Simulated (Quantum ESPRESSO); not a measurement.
## PbS (Galena): pressure against volume, fitted and tested on a withheld row

The database entry behind the starting cell differs from later determinations by our own check (about 0.1 % short), so it need not match the best structure at ambient conditions.

System: PbS (Galena), 1 Pb and 1 S in the cell, space group Fm-3m. From the study “PbS (Galena): phonon deformation potentials, worked out”.

Method: DFT LDA, scalar-relativistic, plane waves, PseudoDojo norm-conserving pseudopotentials (Quantum ESPRESSO 7.5). Settings shared by all rows: cutoff 62 Ry, 12×12×12 k-mesh, Gaussian occupations, smearing width 0.002 Ry, SCF threshold 1.00e-12 Ry.

Each row is one run; the cell is scaled evenly and the fractional positions agree within 0.0002.

Results; the value marked ? is withheld (times on 4 MPI ranks of Arm Neoverse V2, shared host):

| volume (Å³/atom) | pressure (GPa) | time |
| --- | --- | --- |
| 23.478 | 4.531 | 12 s |
| 24.228 | ? | 12 s |
| 24.977 | -0.002 | 11 s |
| 25.726 | -1.808 | 11 s |
| 26.476 | -3.348 | 11 s |

**Question.** What pressure should the row at volume = 24.228 Å³/atom hold? Fit a suitable law to the other rows.

**Law.** The bulk modulus is B = −dP/d ln V, and it changes with volume, so the pressure is fitted as a parabola in u = ln(V/24.977). In symbols, P = c0 + c1 u + c2 u², with pressure in GPa.

**Fit.** Least squares on 4 rows gives c0 = -0.0010904, c1 = -65.083 and c2 = 131.536.

| volume (Å³/atom) | u | computed | fit | computed − fit |
| --- | --- | --- | --- | --- |
| 23.478 | -0.061892 | 4.531 | 4.5309 | 0.0001 |
| 24.977 | 0 | -0.002 | -0.0011 | -0.0009 |
| 25.726 | 0.029547 | -1.808 | -1.8092 | 0.0012 |
| 26.476 | 0.058283 | -3.348 | -3.3475 | -0.0005 |

At V = 24.977, where u = 0, the slope gives B = −dP/d ln V = 65.1 GPa. The fit crosses zero pressure at u = -1.7e-5, V = 24.98 Å³/atom.

**Prediction.** At volume = 24.228 Å³/atom, u = -0.030446, so the law predicts 2.1024 GPa. The computed value is 2.060 GPa, 0.0424 below the prediction (2.0 % of it). The row lies between fitted rows, so this is an interpolation.

[Hosts, paths, dates, database ids (printed as entryN), source tags and the programs' standing remarks are cut or masked in the printed files.]
